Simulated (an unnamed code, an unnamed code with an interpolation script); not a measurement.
# From a coarse GW mesh to bands everywhere: GeS (Pnma), part 2 of 3

G0W0 gives levels on a mesh alone; what do the bands of GeS (Pnma) look like between the points?

unnamed code; PBEsol, Wannier functions and G0W0, plane waves, PAW. Known limits of the many-body steps: not at the basis limit; no spin-orbit coupling; coarse k mesh.

So far. Step 2 (PBEsol bands): The gap is indirect, with the least direct gap 0.003 eV higher. Step 3 (Wannier functions (Ge:4s Ge:4p S:3p) on 4×8×8): Near the gap the model misses directly solved bands by 3.8 meV r.m.s. and by 51 meV at most in the window tested. This tests the starting bands, not the corrections carried with them.

**4. G0W0 at every point of the mesh: 2×4×4 mesh, 685 empty bands, screening to 150 eV, PAW set soft_1 files**

Now the one-shot GW correction: screening in the RPA, then the self-energy of the levels asked for.

This step: G0W0 on PBEsol, plane waves, PAW; PAW set soft_1.

Contents of input.yaml:

```yaml
crystal:
  lattice:
    - [10.481, 0.0, 0.0]
    - [0.0, 3.646, 0.0]
    - [0.0, 0.0, 4.299]
  atoms:
    - { symbol: Ge, position: [0.1221, 0.25, 0.1277] }
    - { symbol: Ge, position: [0.3779, 0.75, 0.6277] }
    - { symbol: Ge, position: [0.6221, 0.25, 0.3723] }
    - { symbol: Ge, position: [0.8779, 0.75, 0.8723] }
    - { symbol: S, position: [0.8495, 0.25, 0.5023] }
    - { symbol: S, position: [0.6505, 0.75, 0.0023] }
    - { symbol: S, position: [0.3495, 0.25, 0.9977] }
    - { symbol: S, position: [0.1505, 0.75, 0.4977] }
kpoints:
  mp_grid: { grid: [2, 4, 4] }
hamiltonian:
  xc: pbesol
  pseudopotentials: { kind: paw, paw: { folder: soft_1 }, xc_functional: pbe }
scf:
  occupations: { method: fixed }
gw:
  n_empty_bands: 685
  ecut_chi: 150.0
  qp_bands: [v16, c8]
  screening: { model: contour_deformation }
```

Run with:

```bash
$ dft run input.yaml --threads 3 --pin off --max-ram 92160MiB --backend cuda --events-out ev --progress --plain --runs-dir out --devices 1 --max-vram 13GiB
```

Numbers of over 12 decimals in the logs are rounded to 6 here.

What it wrote:

```text
GPUs: using 1 of 1 available (devices: 1).
[...]
GPU FFT provider: cuFFT
GPU libraries: cuBLAS 13.8.2, cuFFT 12.4.0, cuSOLVER 12.3.4
Crystal: 8 atoms, lattice volume = 164.281 Å³
Basis set: ecut = 420 eV, 3225 PW (Γ)
Bands: 48, of which v1, the nominal top of the filled ones, is band 40 counted from 1 (39 counted from 0)
Symmetry: 8 space group operations
[...]
k-points: 18 of 32
[...]
GPU buffer pool allocated for 54000 grid points (all kernels)
[...]
SCF iter   1: F=—  HF=-20556.298946 eV  |F-HF|=—  |Δ(HF+E_count)|=         —  Δρ=2.88e-2  dr2=1.13e0  ethr=3.10e-3  ⟨swp⟩=5.0  Hψ=2968  notcnv=0  defer=90
[...]
SCF iter   8: F=-20555.999816 eV  HF=-20555.999816 eV  |F-HF|=9.55e-9  |Δ(HF+E_count)|=   1.81e-8  Δρ=4.68e-6  dr2=4.06e-8  ethr=1.25e-10  ⟨swp⟩=11.3  Hψ=3523  notcnv=0
SCF 1 converged in 8 iterations: F = -20555.999816 eV  dr2 = 4.06e-8
[...]
G₀W₀ screening: q 1/18
[... further progress lines ...]
SCF converged after 8 iterations
Free energy (F): -20555.999816 eV
[...]
Internal energy: -20555.999816 eV  (E = F + TS)
E sigma→0 (E₀):  -20555.999816 eV
Fermi energy:    7.449102 eV
[...]
--- Band table (eV; the first three rows and the last of 18) ---
  k-point 0: bands = [... 36 lower, 5.7958, 6.5894, 6.6009, 7.4491, 8.4996, 9.9330, 10.1305, 10.4337, ... 4 higher]
  k-point 1: bands = [... 36 lower, 5.8124, 6.4041, 7.1894, 7.3659, 8.8966, 9.2652, 9.8398, 10.1705, ... 4 higher]
  k-point 2: bands = [... 36 lower, 6.4710, 6.4710, 7.2492, 7.2492, 9.1120, 9.1120, 9.9996, 9.9996, ... 4 higher]
  k-point 17: bands = [... 36 lower, 6.0066, 6.0066, 6.0066, 6.0066, 10.2120, 10.2120, 10.2120, 10.2120, ... 4 higher]
--- G₀W₀: contour deformation, 7 samples at zero and on the imaginary axis and 2 off it, 32 q-points, 685 empty bands' worth ---
  eigenvalues of the whole cell's RPA ε∞ on this k-mesh (on a slab, of 1 + 4πα/V) = 11.5495, 12.0723, 17.3062; static W/v taken at q = 0 is 0.076348
  bands read: the sum over 725 bands ends inside a degenerate multiplet in 14 slots, whose members it reads at an even weight; the widest, k=15: bands 725 to 728 (counted from 1) at 1/4 each
    ik  band        ε_KS         Σx   Σc(E_QP)       V_xc       Z   E_QP_lin       E_QP  E_QP is
     0    25     -0.6068   -19.8351     4.5134   -14.9255  0.7070    -1.0065    -1.0030  root
     0    26      0.0150   -19.5246     4.0138   -15.1170  0.7067    -0.3802    -0.3788  root
     0    27      1.6135   -17.0764     3.7220   -12.9424  0.6809     1.1998     1.2016  root
     0    28      2.3064   -19.0087     3.3439   -15.2603  0.6944     1.8988     1.9019  root
     0    29      2.5630   -19.5685     3.1000   -16.0932  0.6959     2.1867     2.1878  root
     0    30      3.3373   -16.7355     3.1680   -13.1189  0.6916     2.8850     2.8888  root
     0    31      3.6172   -17.4123     2.7330   -14.1993  0.7119     3.1304     3.1373  root
     0    32      3.8344   -16.4404     2.8900   -13.0936  0.7006     3.3752     3.3776  root
     0    33      3.9437   -17.5560     2.7407   -14.3135  0.7041     3.4338     3.4420  root
     0    34      4.3309   -17.7660     2.5970   -14.6585  0.7113     3.8132     3.8205  root
     0    35      5.2385   -17.7179     2.2212   -14.9870  0.7256     4.7219     4.7288  root
     0    36      5.3775   -17.2132     2.2520   -14.4752  0.7154     4.8841     4.8915  root
     0    37      5.7958   -18.1913     2.0549   -15.6289  0.7332     5.2828     5.2882  root
     0    38      6.5894   -16.5296     1.3980   -14.6627  0.7400     6.1162     6.1205  root
[...]
17    44     10.2120    -8.0690    -4.2132   -12.4280  0.7637    10.3581    10.3577  root
    17    45     12.2809    -9.1168    -5.1037   -14.3893  0.7226    12.4502    12.4497  root
    17    46     12.2809    -9.1168    -5.1037   -14.3893  0.7226    12.4502    12.4497  root
    17    47     12.2809    -9.1168    -5.1037   -14.3893  0.7226    12.4502    12.4497  root
    17    48     12.2809    -9.1168    -5.1037   -14.3893  0.7226    12.4502    12.4497  root
```

It took 1.8 min on 1 × NVIDIA H100 80GB HBM3 (shared by 6 runs) with 3 threads of AMD EPYC 7R13 (Zen 3), shared host; peak memory 2.3 GiB.

Numbers from this step:

| Property | Result |
| --- | --- |
| bands summed | 725 |
| RPA ε∞ on this mesh (eigenvalues) | 11.55, 12.07, 17.31 |
| plane waves in the screening matrix | 695 |
| q-points in the mesh | 32 |
| G0W0 gap on the mesh | 1.575 eV |
| k of the valence top | 0, 0, 0 |
| k of the conduction bottom | 0, 0, 0 |
| starting gap on the mesh | 1.050 eV |
| Z at the valence top | 0.7467 |
| Z at the conduction bottom | 0.7732 |
| least direct G0W0 gap on the computed points | 1.575 eV |

The gap on the mesh goes from 1.05 eV to 1.57 eV, a correction of +0.52 eV. Between the two edge states, bare exchange in place of the xc potential would open the gap by 5.24 eV, and correlation takes back 4.71 eV.

**5. Interpolating the corrections**

A script adds the corrections, carried to the Wannier functions and back, to the PBEsol levels, along the path and on a 4×13×13 mesh.

* G0W0 gap over the zone: 1.516 eV
* conduction bottom at: Γ
* starting gap over the zone: 1.05 eV
* least direct G0W0 gap: 1.575 eV
* G0W0 gap on the mesh: 1.575 eV
* valence width, start: 8.935 eV
* valence width, G0W0: 8.954 eV
* gap by a rigid shift: 1.574 eV

Levels solved directly plus the interpolated quasiparticle correction. Limits: finite bands, cutoff and mesh; no spin-orbit coupling; coarse k mesh. Quasiparticle bands along the path, in eV, zero at the valence-band top of each set:

| point | band 37 | band 38 | band 39 | band 40 | band 41 | band 42 |
| --- | --- | --- | --- | --- | --- | --- |
| Γ | -1.80 | -0.96 | -0.96 | -0.05 | 1.52 | 2.97 |
| halfway | -1.86 | -1.54 | -0.79 | -0.15 | 2.19 | 2.86 |
| X | -2.04 | -2.04 | -0.44 | -0.44 | 2.82 | 2.82 |
| halfway | -1.85 | -1.85 | -0.53 | -0.53 | 2.29 | 2.29 |
| S | -1.60 | -1.60 | -1.60 | -1.60 | 2.25 | 2.25 |
| halfway | -1.61 | -1.61 | -1.40 | -1.40 | 2.06 | 2.06 |
| Y | -1.59 | -1.59 | -1.21 | -1.21 | 1.93 | 1.93 |
| halfway | -2.00 | -0.92 | -0.69 | -0.42 | 1.94 | 2.01 |
| Γ | -1.80 | -0.96 | -0.96 | -0.05 | 1.52 | 2.97 |
| halfway | -1.75 | -1.12 | -0.30 | -0.13 | 1.95 | 2.34 |
| Z | -1.01 | -1.01 | -0.18 | -0.18 | 2.15 | 2.15 |
| halfway | -0.87 | -0.87 | -0.19 | -0.19 | 2.13 | 2.13 |
| U | -0.80 | -0.80 | -0.21 | -0.21 | 2.14 | 2.14 |
| halfway | -1.59 | -1.59 | -1.29 | -1.29 | 3.50 | 3.50 |
| R | -1.58 | -1.58 | -1.58 | -1.58 | 3.27 | 3.27 |
| halfway | -2.03 | -2.03 | -1.46 | -1.46 | 3.38 | 3.38 |
| T | -2.33 | -2.33 | -1.52 | -1.52 | 3.61 | 3.61 |
| halfway | -1.63 | -1.63 | -0.78 | -0.78 | 2.52 | 2.52 |
| Z | -1.01 | -1.01 | -0.18 | -0.18 | 2.15 | 2.15 |
| jump to X | -2.04 | -2.04 | -0.44 | -0.44 | 2.82 | 2.82 |
| halfway | -1.25 | -1.25 | -0.70 | -0.70 | 2.71 | 2.71 |
| U | -0.80 | -0.80 | -0.21 | -0.21 | 2.14 | 2.14 |
| jump to Y | -1.59 | -1.59 | -1.21 | -1.21 | 1.93 | 1.93 |
| halfway | -2.25 | -2.25 | -1.01 | -1.01 | 2.12 | 2.12 |
| T | -2.33 | -2.33 | -1.52 | -1.52 | 3.61 | 3.61 |
| jump to S | -1.60 | -1.60 | -1.60 | -1.60 | 2.25 | 2.25 |

The same for PBEsol:

| point | band 37 | band 38 | band 39 | band 40 | band 41 | band 42 |
| --- | --- | --- | --- | --- | --- | --- |
| Γ | -1.66 | -0.86 | -0.85 | 0.00 | 1.05 | 2.48 |
| X | -1.90 | -1.90 | -0.37 | -0.37 | 2.31 | 2.31 |
| S | -1.51 | -1.51 | -1.51 | -1.51 | 1.76 | 1.76 |
| Y | -1.46 | -1.46 | -1.13 | -1.13 | 1.47 | 1.47 |
| Γ | -1.66 | -0.86 | -0.85 | 0.00 | 1.05 | 2.48 |
| Z | -0.98 | -0.98 | -0.20 | -0.20 | 1.66 | 1.66 |
| U | -0.74 | -0.74 | -0.23 | -0.23 | 1.64 | 1.64 |
| R | -1.45 | -1.45 | -1.45 | -1.45 | 2.76 | 2.76 |
| T | -2.20 | -2.20 | -1.40 | -1.40 | 3.09 | 3.09 |
| Z | -0.98 | -0.98 | -0.20 | -0.20 | 1.66 | 1.66 |
| X | -1.90 | -1.90 | -0.37 | -0.37 | 2.31 | 2.31 |
| U | -0.74 | -0.74 | -0.23 | -0.23 | 1.64 | 1.64 |
| Y | -1.46 | -1.46 | -1.13 | -1.13 | 1.47 | 1.47 |
| T | -2.20 | -2.20 | -1.40 | -1.40 | 3.09 | 3.09 |

Minima of the lowest conduction band, from levels solved directly at the displaced points, plus the interpolated correction; masses are left empty at degenerate points, on flat bands and where the interpolated correction rules the curvature; G0W0 masses are rough. Conduction valleys, by row:

| point | k (reciprocal lattice) | valleys in the zone | G0W0 level above the valence top (eV) | PBEsol level above the valence top (eV) | G0W0 principal masses (m_e) | PBEsol principal masses (m_e) |
| --- | --- | --- | --- | --- | --- | --- |
| Γ | 0.000 0.000 0.000 | 1 | 1.516 | 1.05 | - | 0.091 1.215 6.130 |
| - | 0.082 0.334 0.000 | 4 | 1.561 | 1.141 | 0.243 0.267 1.119 | 0.265 0.313 1.211 |
| - | 0.000 0.433 0.185 | 4 | 1.607 | 1.174 | 0.150 0.172 2.537 | 0.171 0.171 3.303 |
| - | 0.000 0.000 0.400 | 2 | 1.81 | 1.396 | - | - |

Second differences of levels solved directly at the displaced points, plus the interpolated correction, at the quasiparticle band edges; no spin-orbit coupling; left empty where the band is flat or the interpolated correction rules the curvature. Effective masses, by row:

| carrier | point | Cartesian direction | band | PBEsol mass (m_e) | G0W0 mass (m_e) |
| --- | --- | --- | --- | --- | --- |
| hole | 0.000 0.000 0.314 | 100 | 40 | 0.775 | 0.75 |
| hole | 0.000 0.000 0.314 | 001 | 40 | 0.223 | 0.21 |
| hole | 0.000 0.000 0.314 | 110 | 40 | 1.601 | 1.363 |
| hole | 0.000 0.000 0.314 | 111 | 40 | 0.523 | 0.481 |
| electron | Γ | 100 | 41 | 0.09 | 0.094 |
| electron | Γ | 010 | 41 | 1.206 | 1.137 |
| electron | Γ | 110 | 41 | 0.167 | 0.173 |
| electron | Γ | 111 | 41 | 0.247 | 0.258 |

The density of states has structure finer than the step of the table below, so its rows give means over 0.25 eV, whole bins alone (the curve runs from -10 to 4.2 eV). Peaks (eV: height): G0W0 -8.300: 5.11, -3.800: 5.46, -2.400: 6.41, -1.200: 5.11, 3.300: 6.19; PBEsol -8.200: 5.07, -2.300: 6.44, -1.100: 5.38, 2.800: 6.38, 3.600: 6.29.

Wannier model on a dense mesh, Gaussian width 0.15 eV. Limits: finite bands, cutoff and mesh; no spin-orbit coupling; coarse k mesh. Density of states against energy, zero at the valence-band top of each set; means over each step; values in states/eV/cell:

| energy (eV) | G0W0 | PBEsol |
| --- | --- | --- |
| -9.50 | 2.8e-5 | 1.0e-5 |
| -9.25 | 0.0177 | 0.00930 |
| -9.00 | 0.669 | 0.480 |
| -8.75 | 2.83 | 2.49 |
| -8.50 | 4.45 | 4.22 |
| -8.25 | 5.05 | 4.99 |
| -8.00 | 4.13 | 4.37 |
| -7.75 | 3.23 | 3.36 |
| -7.50 | 2.79 | 2.97 |
| -7.25 | 2.00 | 2.12 |
| -7.00 | 1.52 | 1.56 |
| -6.75 | 1.16 | 1.18 |
| -6.50 | 1.04 | 1.04 |
| -6.25 | 0.947 | 0.959 |
| -6.00 | 0.770 | 0.747 |
| -5.75 | 0.866 | 0.839 |
| -5.50 | 1.23 | 0.998 |
| -5.25 | 2.48 | 1.99 |
| -5.00 | 3.83 | 3.33 |
| -4.75 | 4.26 | 4.03 |
| -4.50 | 4.34 | 4.08 |
| -4.25 | 4.91 | 4.45 |
| -4.00 | 5.31 | 5.09 |
| -3.75 | 5.30 | 5.22 |
| -3.50 | 4.80 | 4.97 |
| -3.25 | 4.89 | 4.78 |
| -3.00 | 5.22 | 4.96 |
| -2.75 | 5.60 | 5.32 |
| -2.50 | 6.26 | 5.95 |
| -2.25 | 5.72 | 6.24 |
| -2.00 | 4.64 | 5.17 |
| -1.75 | 3.97 | 4.43 |
| -1.50 | 4.30 | 4.03 |
| -1.25 | 5.00 | 4.98 |
| -1.00 | 4.51 | 5.02 |
| -0.75 | 3.91 | 4.41 |
| -0.50 | 3.16 | 3.66 |
| -0.25 | 2.22 | 2.68 |
| 0.00 | 0.684 | 0.828 |
| 0.25 | 0.0247 | 0.0354 |
| 0.50 | 5.9e-5 | 1.2e-4 |
| 0.75 | 0 | 0.00490 |
| 1.00 | 2.8e-5 | 0.187 |
| 1.25 | 0.0112 | 0.928 |
| 1.50 | 0.285 | 2.00 |
| 1.75 | 1.05 | 3.63 |
| 2.00 | 2.13 | 3.94 |
| 2.25 | 3.72 | 4.66 |
| 2.50 | 3.81 | 5.23 |
| 2.75 | 4.47 | 6.13 |
| 3.00 | 4.99 | 5.73 |
| 3.25 | 5.92 | 6.08 |
| 3.50 | 5.53 | 6.19 |
| 3.75 | 5.86 | 5.82 |
| 4.00 | 6.05 | 5.31 |

Corrections by starting level (eV, on the run's own energy scale, so only their differences matter):

| start | correction |
| --- | --- |
| -8.77 | −0.38 |
| -8.20 | −0.41 |
| -7.14 | −0.38 |
| -4.81 | −0.46 |
| -4.11 | −0.45 |
| -3.51 | −0.49 |
| -2.85 | −0.48 |
| -2.26 | −0.50 |
| -1.53 | −0.49 |
| -0.98 | −0.39 |
| 0.00 | −0.42 |
| 1.51 | +0.14 |
| 2.28 | +0.19 |
| 2.72 | +0.16 |
| 3.12 | +0.14 |
| 3.89 | +0.17 |
| 4.83 | +0.17 |

**6. PBEsol+SOC bands, for comparison**

Spin-orbit coupling can split or shift the edges; a non-collinear run measures by how much.

This step: DFT, PBEsol with spin-orbit coupling, plane waves, PAW; PAW set soft_1.

input.yaml: that of step 4 with these lines changed.

```diff
@@ -16,11 +16,19 @@
   mp_grid: { grid: [2, 4, 4] }
+  band_path:
+    path:
+      - [[0.0, 0.0, 0.0], [0.5, 0.0, 0.0], [0.5, 0.5, 0.0], [0.0, 0.5, 0.0], [0.0, 0.0, 0.0], [0.0, 0.0, 0.5], [0.5, 0.0, 0.5], [0.5, 0.5, 0.5], [0.0, 0.5, 0.5], [0.0, 0.0, 0.5]]
+      - [[0.5, 0.0, 0.0], [0.5, 0.0, 0.5]]
+      - [[0.0, 0.5, 0.0], [0.0, 0.5, 0.5]]
+      - [[0.5, 0.5, 0.0], [0.5, 0.5, 0.5]]
+    npoints: 10
 hamiltonian:
   xc: pbesol
-  pseudopotentials: { kind: paw, paw: { folder: soft_1 }, xc_functional: pbe }
+  pseudopotentials: { kind: paw_fr, paw: { folder: soft_1 }, xc_functional: pbe }
 scf:
-  occupations: { method: fixed }
-gw:
-  n_empty_bands: 685
-  ecut_chi: 150.0
-  qp_bands: [v16, c8]
-  screening: { model: contour_deformation }
+  occupations: { method: fermi_dirac, width: 0.02 }
+  n_extra_bands: 12
+magnetization:
+  noncollinear: true
+  spin_orbit: true
+output:
+  eigenvalues: true
```

What it wrote:

```text
[...]
GPUs: using 1 of 1 available (devices: 1).
[...]
non-collinear run that drives no moment, with spin-orbit: no starting moment large enough to seed its density (crystal.atoms[].spin), no starting occupations that ask for one, no magnetisation constraint and no magnetic field, so the semilocal B_xc is pinned to zero
[...]
GPU FFT provider: cuFFT
GPU libraries: cuBLAS 13.8.2, cuFFT 12.4.0, cuSOLVER 12.3.4
Crystal: 8 atoms, lattice volume = 164.281 Å³
Basis set: ecut = 420 eV, 3225 PW (Γ)
Bands: 92, of which v1, the nominal top of the filled ones, is band 80 counted from 1 (79 counted from 0)
Symmetry: 8 space group operations + 8 with time reversal
[...]
k-points: 18 of 32
Projection manifold: j_resolved (fully-relativistic pseudo-atomic orbitals)
[...]
GPU buffer pool allocated for 54000 grid points (all kernels)
[...]
SCF iter   1: F=—  HF=-20556.687801 eV  |F-HF|=—  |Δ(HF+E_count)|=         —  Δρ=2.88e-2  dr2=1.13e0  dr2_m=0.00e0 (ungated)  ethr=3.10e-3  |M|=0.00e0 ∫|m|=0.00e0 μB  |m|>n=0.0e0 m-floor=0.0e0 τ_xc=0.0e0  β_m=0.30  ⟨swp⟩=6.5  Hψ=3889  notcnv=0  defer=2
[...]
spin=Noncollinear: Resta preconditioning applied to the charge; magnetization (m_x, m_y, m_z) channels mix plain (no charge-response kernel on spin).
SCF iter   2: F=—  HF=-20556.517345 eV  |F-HF|=—  |Δ(HF+E_count)|=   1.70e-1  Δρ=2.03e-2  dr2=5.41e-1  dr2_m=0.00e0 (ungated)  ethr=1.41e-3  |M|=0.00e0 ∫|m|=0.00e0 μB  |m|>n=0.0e0 m-floor=0.0e0 τ_xc=0.0e0  β_m=0.63  ⟨swp⟩=2.0  Hψ=1023  notcnv=0  defer=108
[...]
SCF iter   8: F=-20556.387713 eV  HF=-20556.387713 eV  |F-HF|=1.58e-8  |Δ(HF+E_count)|=   3.09e-8  Δρ=6.35e-6  dr2=5.44e-8  dr2_m=0.00e0 (ungated)  ethr=1.25e-10  |M|=0.00e0 ∫|m|=0.00e0 μB  |m|>n=0.0e0 m-floor=0.0e0 τ_xc=0.0e0  ⟨swp⟩=8.7  Hψ=3037  notcnv=0
SCF 1 converged in 8 iterations: F = -20556.387713 eV  dr2 = 5.44e-8
[...]
SCF converged after 8 iterations
Magnetization: |M| = 0.0000 μB,  M = (+0.0000, +0.0000, +0.0000) μB
Absolute magnetization: 0.0000 μB (∫|m|)
  site 0: m = (+0.0000, +0.0000, +0.0000) μB, |m| = 0.0000 μB  (R = 1.01 Å)
  site 1: m = (+0.0000, +0.0000, +0.0000) μB, |m| = 0.0000 μB  (R = 1.01 Å)
  site 2: m = (+0.0000, +0.0000, +0.0000) μB, |m| = 0.0000 μB  (R = 1.01 Å)
  site 3: m = (+0.0000, +0.0000, +0.0000) μB, |m| = 0.0000 μB  (R = 1.01 Å)
  site 4: m = (+0.0000, +0.0000, +0.0000) μB, |m| = 0.0000 μB  (R = 1.01 Å)
  site 5: m = (+0.0000, +0.0000, +0.0000) μB, |m| = 0.0000 μB  (R = 1.01 Å)
  site 6: m = (+0.0000, +0.0000, +0.0000) μB, |m| = 0.0000 μB  (R = 1.01 Å)
  site 7: m = (+0.0000, +0.0000, +0.0000) μB, |m| = 0.0000 μB  (R = 1.01 Å)
Free energy (F): -20556.387713 eV
[...]
Internal energy: -20556.387713 eV  (E = F + TS)
E sigma→0 (E₀):  -20556.387713 eV
Fermi energy:    7.973142 eV
[...]
--- Band table (eV; the first three rows and the last of 18) ---
  k-point 0: bands = [... 76 lower, 6.6017, 6.6017, 7.4500, 7.4500, 8.4956, 8.4956, 9.9300, 9.9300, ... 8 higher]
  k-point 1: bands = [... 76 lower, 7.1859, 7.1859, 7.3689, 7.3689, 8.8869, 8.8869, 9.2679, 9.2679, ... 8 higher]
  k-point 2: bands = [... 76 lower, 7.2489, 7.2489, 7.2489, 7.2489, 9.1067, 9.1067, 9.1067, 9.1067, ... 8 higher]
  k-point 17: bands = [... 76 lower, 6.0210, 6.0210, 6.0210, 6.0210, 10.1870, 10.1870, 10.1870, 10.1870, ... 8 higher]
```

The job ended after 17 s (1 × NVIDIA H100 80GB HBM3 (shared by 6 runs) with 3 threads; peak memory 2.2 GiB; 42 s of CPU time).

Numbers from this step:

```yaml
filled_bands: 80
gap: 1.046 eV
valence_top_at: k = Γ
conduction_bottom_at: k = Γ
least_direct_gap: 1.046 eV
```

The gap is that of PBEsol.

(Continued in part 3 of 3.)

[Paths, hosts, dates, memory and timing lines, banners, echoed tables and standing remarks are left out of the program output.]

[Logs are printed without paths, hosts, clocks, repeated set-up lines and the standing remarks that a program may print on its own settings, such as how far it seeks lower states.]

[Runs of the session that timed out or met a known fault of the program may be left out.]

[Hosts, paths, dates, database ids (printed as entryN), source tags and the programs' standing remarks are cut or masked in the printed files.]
